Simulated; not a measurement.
**Hf (Im-3m): lattice stability ahead of a resistivity run**

Question: is the lattice of Hf (Im-3m) stable, and if so, what are its coupling constant and resistivity?

Calculated with an electronic-structure code; DFT PBE, scalar-relativistic, plane waves, PAW.

Most raw output is cut from this account.

This is not the structure that Hf takes at ambient pressure and room temperature (hexagonal, No. 194); it is a model or a phase of other conditions.

### 1. The starting structure

Symmetry: Im-3m, No. 229, cubic system. Conventional cell: a = 3.610 Å, b = 3.610 Å, c = 3.610 Å, α = 90.00°, β = 90.00°, γ = 90.00°. Hf has 8 Hf at 3.13 Å nearest.

### 2. Relaxation

The structure is brought to rest under this functional.

Contents of input.yaml:

```yaml
crystal:
  lattice:
    - [-1.805, 1.805, 1.805]
    - [1.805, -1.805, 1.805]
    - [1.805, 1.805, -1.805]
  atoms:
    - { symbol: Hf, position: [0.0, 0.0, 0.0] }
kpoints:
  mp_grid: { grid: [12, 12, 12] }
hamiltonian:
  xc: pbe
scf:
  occupations: { method: gaussian, width: 0.1 }
output:
  forces: true
  stress: true
  eigenvalues: true
relax:
  adjacent_minimum: "off"
  f_tol: 0.005
  max_steps: 80
  cell: { stress_tol: 0.05 }
```

Started as:

```bash
dft run input.yaml --threads 4 --pin off --max-ram 10240MiB --backend cpu --events-out ev --progress --plain --runs-dir out
```

It took 3.2 s on 4 threads of Arm Neoverse V1, shared host; peak memory 0.32 GiB.

Step by step:

| step | energy less that of the first step (eV) | largest force component (eV/Å) | pressure (GPa) | volume (Å³) |
| --- | --- | --- | --- | --- |
| 1 | 0.0000 | 0.0000 | -4.99 | 23.52 |
| 2 | -0.0032 | 0.0000 | 5.58 | 21.17 |
| 3 | -0.0209 | 0.0000 | -0.45 | 22.35 |
| 4 | -0.0211 | 0.0000 | -0.01 | 22.25 |
| 5* | -0.0208 | 0.0000 | -0.02 | 22.25 |

Relaxation steps marked * repeat the geometry before them on a plane-wave basis chosen anew for their cell, so energy and pressure can jump there.

| conventional cell, symmetrised | before | after | change |
| --- | --- | --- | --- |
| a (Å) | 3.610 | 3.544 | -1.8 % |
| b (Å) | 3.610 | 3.544 | -1.8 % |
| c (Å) | 3.610 | 3.544 | -1.8 % |
| volume (Å³/atom) | 23.52 | 22.25 | -5.4 % |

The relaxed structure:

```xyz
1
Lattice="-1.7719 1.7719 1.7719 1.7719 -1.7719 1.7719 1.7719 1.7719 -1.7719" Properties=species:S:1:pos:R:3 pbc="T T T"
Hf    0.0000    0.0000    0.0000
```

This step gave:

```yaml
pressure: -0.01848 GPa
volume_per_atom: 22.25 Å³
metallic_on_mesh: yes
gap_on_the_k_mesh: 0 eV
```

The largest force is now zero by symmetry and the largest stress component 0.018 GPa, small enough for phonons.

### 3. Phonons by linear response: q 2×2×2, k 6×6×6

Couplings are defined for a stable lattice alone, so phonons come first.

Contents of input.yaml:

```yaml
crystal:
  lattice:
    - [-1.7718896218, 1.7718896218, 1.7718896218]
    - [1.7718896218, -1.7718896218, 1.7718896218]
    - [1.7718896218, 1.7718896218, -1.7718896218]
  atoms:
    - { symbol: Hf, position: [0.0, 0.0, 0.0] }
kpoints:
  mp_grid: { grid: [6, 6, 6] }
hamiltonian:
  xc: pbe
scf:
  occupations: { method: methfessel_paxton, width: 0.2 }
output:
  eigenvalues: true
phonons:
  method: dfpt
  qmesh: [2, 2, 2]
  temperatures: { t_max: 1000, t_step: 50 }
  qpath:
    path:
      - [[0.0, 0.0, 0.0], [0.5, -0.5, 0.5], [0.0, 0.0, 0.5], [0.0, 0.0, 0.0], [0.25, 0.25, 0.25], [0.5, -0.5, 0.5]]
      - [[0.25, 0.25, 0.25], [0.0, 0.0, 0.5]]
    npoints: 10
```

It took 3.9 s on 4 threads; peak memory 0.43 GiB.

This step gave:

```
share of imaginary modes in the plain interpolation between solved wavevectors : 0.359
highest frequency, solved or plainly interpolated                              : 127.1 cm⁻¹
```

Solved on the 2×2×2 mesh alone; all other wavevectors are interpolated. Phonon branches along the path, in cm⁻¹:

| point | branch 1 | branch 2 | branch 3 |
| --- | --- | --- | --- |
| Γ | 0 | 0 | 0 |
| halfway | -46 | 82 | 82 |
| H | 127 | 127 | 127 |
| halfway | 61 | 94 | 104 |
| N | -93 | 41 | 74 |
| halfway | -66 | 29 | 52 |
| Γ | 0 | 0 | 0 |
| halfway | -55 | -55 | 49 |
| P | -70 | -70 | -70 |
| halfway | 29 | 79 | 79 |
| H | 127 | 127 | 127 |
| jump to P | -70 | -70 | -70 |
| halfway | -88 | -23 | 17 |
| N | -93 | 41 | 74 |

Lowest modes at the softest wavevector of the mesh. Modes at q = (0.000, 0.500, 0.000) (negative means imaginary):

| mode | frequency (cm⁻¹) |
| --- | --- |
| 1 | -92.9 |
| 2 | 40.6 |
| 3 | 73.5 |

Displacements in mode 1 (-92.9 cm⁻¹), the largest set to 1, in the home cell:
```
Hf1 -1.00  0.00  1.00
```

Displacements in mode 3 (73.5 cm⁻¹), the largest set to 1, in the home cell:
```
Hf1 0.00 1.00 0.00
```

Among the solved wavevectors the lowest mode, translations apart, is -92.9 cm⁻¹, imaginary.

### 4. Phonons: q 3×3×3, k 9×9×9

An imaginary mode on so few k-points may come from the sampling, so the phonons are repeated with another q and k mesh.

input.yaml, as its differences from that of step 3:

```diff
@@ -8,3 +8,3 @@
 kpoints:
-  mp_grid: { grid: [6, 6, 6] }
+  mp_grid: { grid: [9, 9, 9] }
 hamiltonian:
@@ -17,3 +17,3 @@
   method: dfpt
-  qmesh: [2, 2, 2]
+  qmesh: [3, 3, 3]
   temperatures: { t_max: 1000, t_step: 50 }
```

Run time: 20 s. Hardware: 4 threads; peak memory 0.72 GiB; 74 s of CPU time.

This step gave:

- share of imaginary modes in the plain interpolation between solved wavevectors: 0.3034
- highest frequency, solved or plainly interpolated: 130.2 cm⁻¹

Solved on the 3×3×3 mesh alone; all other wavevectors are interpolated. The phonon branches at the labelled points (cm⁻¹):

| point | branch 1 | branch 2 | branch 3 |
| --- | --- | --- | --- |
| Γ | 0 | 0 | 0 |
| halfway | 62 | 92 | 92 |
| H | 130 | 130 | 130 |
| halfway | 91 | 106 | 108 |
| N | -79 | 64 | 92 |
| halfway | -68 | 56 | 84 |
| Γ | 0 | 0 | 0 |
| halfway | -64 | -64 | 101 |
| P | -78 | -78 | -78 |
| halfway | 77 | 84 | 84 |
| H | 130 | 130 | 130 |
| jump to P | -78 | -78 | -78 |
| halfway | -88 | -32 | 51 |
| N | -79 | 64 | 92 |

Lowest modes at the softest wavevector of the mesh. Modes at q = (0.000, 0.333, -0.333) (negative means imaginary):

| mode | frequency (cm⁻¹) |
| --- | --- |
| 1 | -76.4 |
| 2 | 62.0 |
| 3 | 92.0 |

Displacements in mode 1 (-76.4 cm⁻¹), the largest set to 1, in the home cell:
```
Hf1 0.00 1.00 1.00
```

Displacements in mode 3 (92.0 cm⁻¹), the largest set to 1, in the home cell:
```
Hf1  0.00  1.00 -1.00
```

Phonopy on the run's constants, 21x21x21 mesh, Gaussian sigma 2.0 cm⁻¹. Modes, Hf against wavenumber; read off at these points:

wavenumber (cm⁻¹), modes, Hf (1/cm⁻¹/cell) and a bar:
```
    -90.0     0.0031 ##
    -80.0     0.0188 ##########
    -74.4     0.0198 ###########
    -70.0     0.0169 #########
    -60.0     0.0168 #########
    -50.0     0.0138 #######
    -40.0     0.0088 #####
    -30.0     0.0064 ###
    -20.0     0.0041 ##
    -10.0     0.0039 ##
      0.0     0.0001 
     10.0     0.0025 #
     20.0     0.0056 ###
     30.0     0.0082 ####
     40.0     0.0097 #####
     50.0     0.0129 #######
     60.0     0.0180 ##########
     70.0     0.0210 ###########
     80.0     0.0253 ##############
     90.0     0.0442 ########################
     94.9     0.0559 ##############################
    100.0     0.0344 ##################
    110.0     0.0147 ########
    120.0     0.0095 #####
    130.0     0.0020 #
    140.0     0.0000
```

Among the solved wavevectors the lowest mode, translations apart, is -76.4 cm⁻¹, imaginary.

### 5. Outcome

```yaml
phonon_run_of_the_rows_without_a_label_of_their_own: PBE, q 3×3×3, k 9×9×9
softest_mode_on_the_q_mesh: -76.4 cm⁻¹ at q = (0, 0.333, -0.333)
highest_frequency_solved_or_plainly_interpolated: 130 cm⁻¹
```

The lattice is dynamically unstable at this level: a mode at q = (0, 0.333, -0.333) is imaginary, 76.4i cm⁻¹, so no harmonic coupling constant or resistivity is defined for this structure. These meshes are coarse, and single modes of a metal can move by tens of cm⁻¹ with the k mesh. The coarser mesh found an imaginary mode at another wavevector, which this mesh lacks. The phase is known from measured structures, so on meshes this coarse the instability is likely an artefact, or the phase is held by temperature or order that this cell lacks. Spin–orbit coupling, left out here, matters for Hf.

[Logs are printed without paths, hosts, clocks, repeated set-up lines and the standing remarks that a program may print on its own settings, such as how far it seeks lower states.]

[Hosts, paths, dates, database ids (printed as entryN), source tags and the programs' standing remarks are cut or masked in the printed files.]
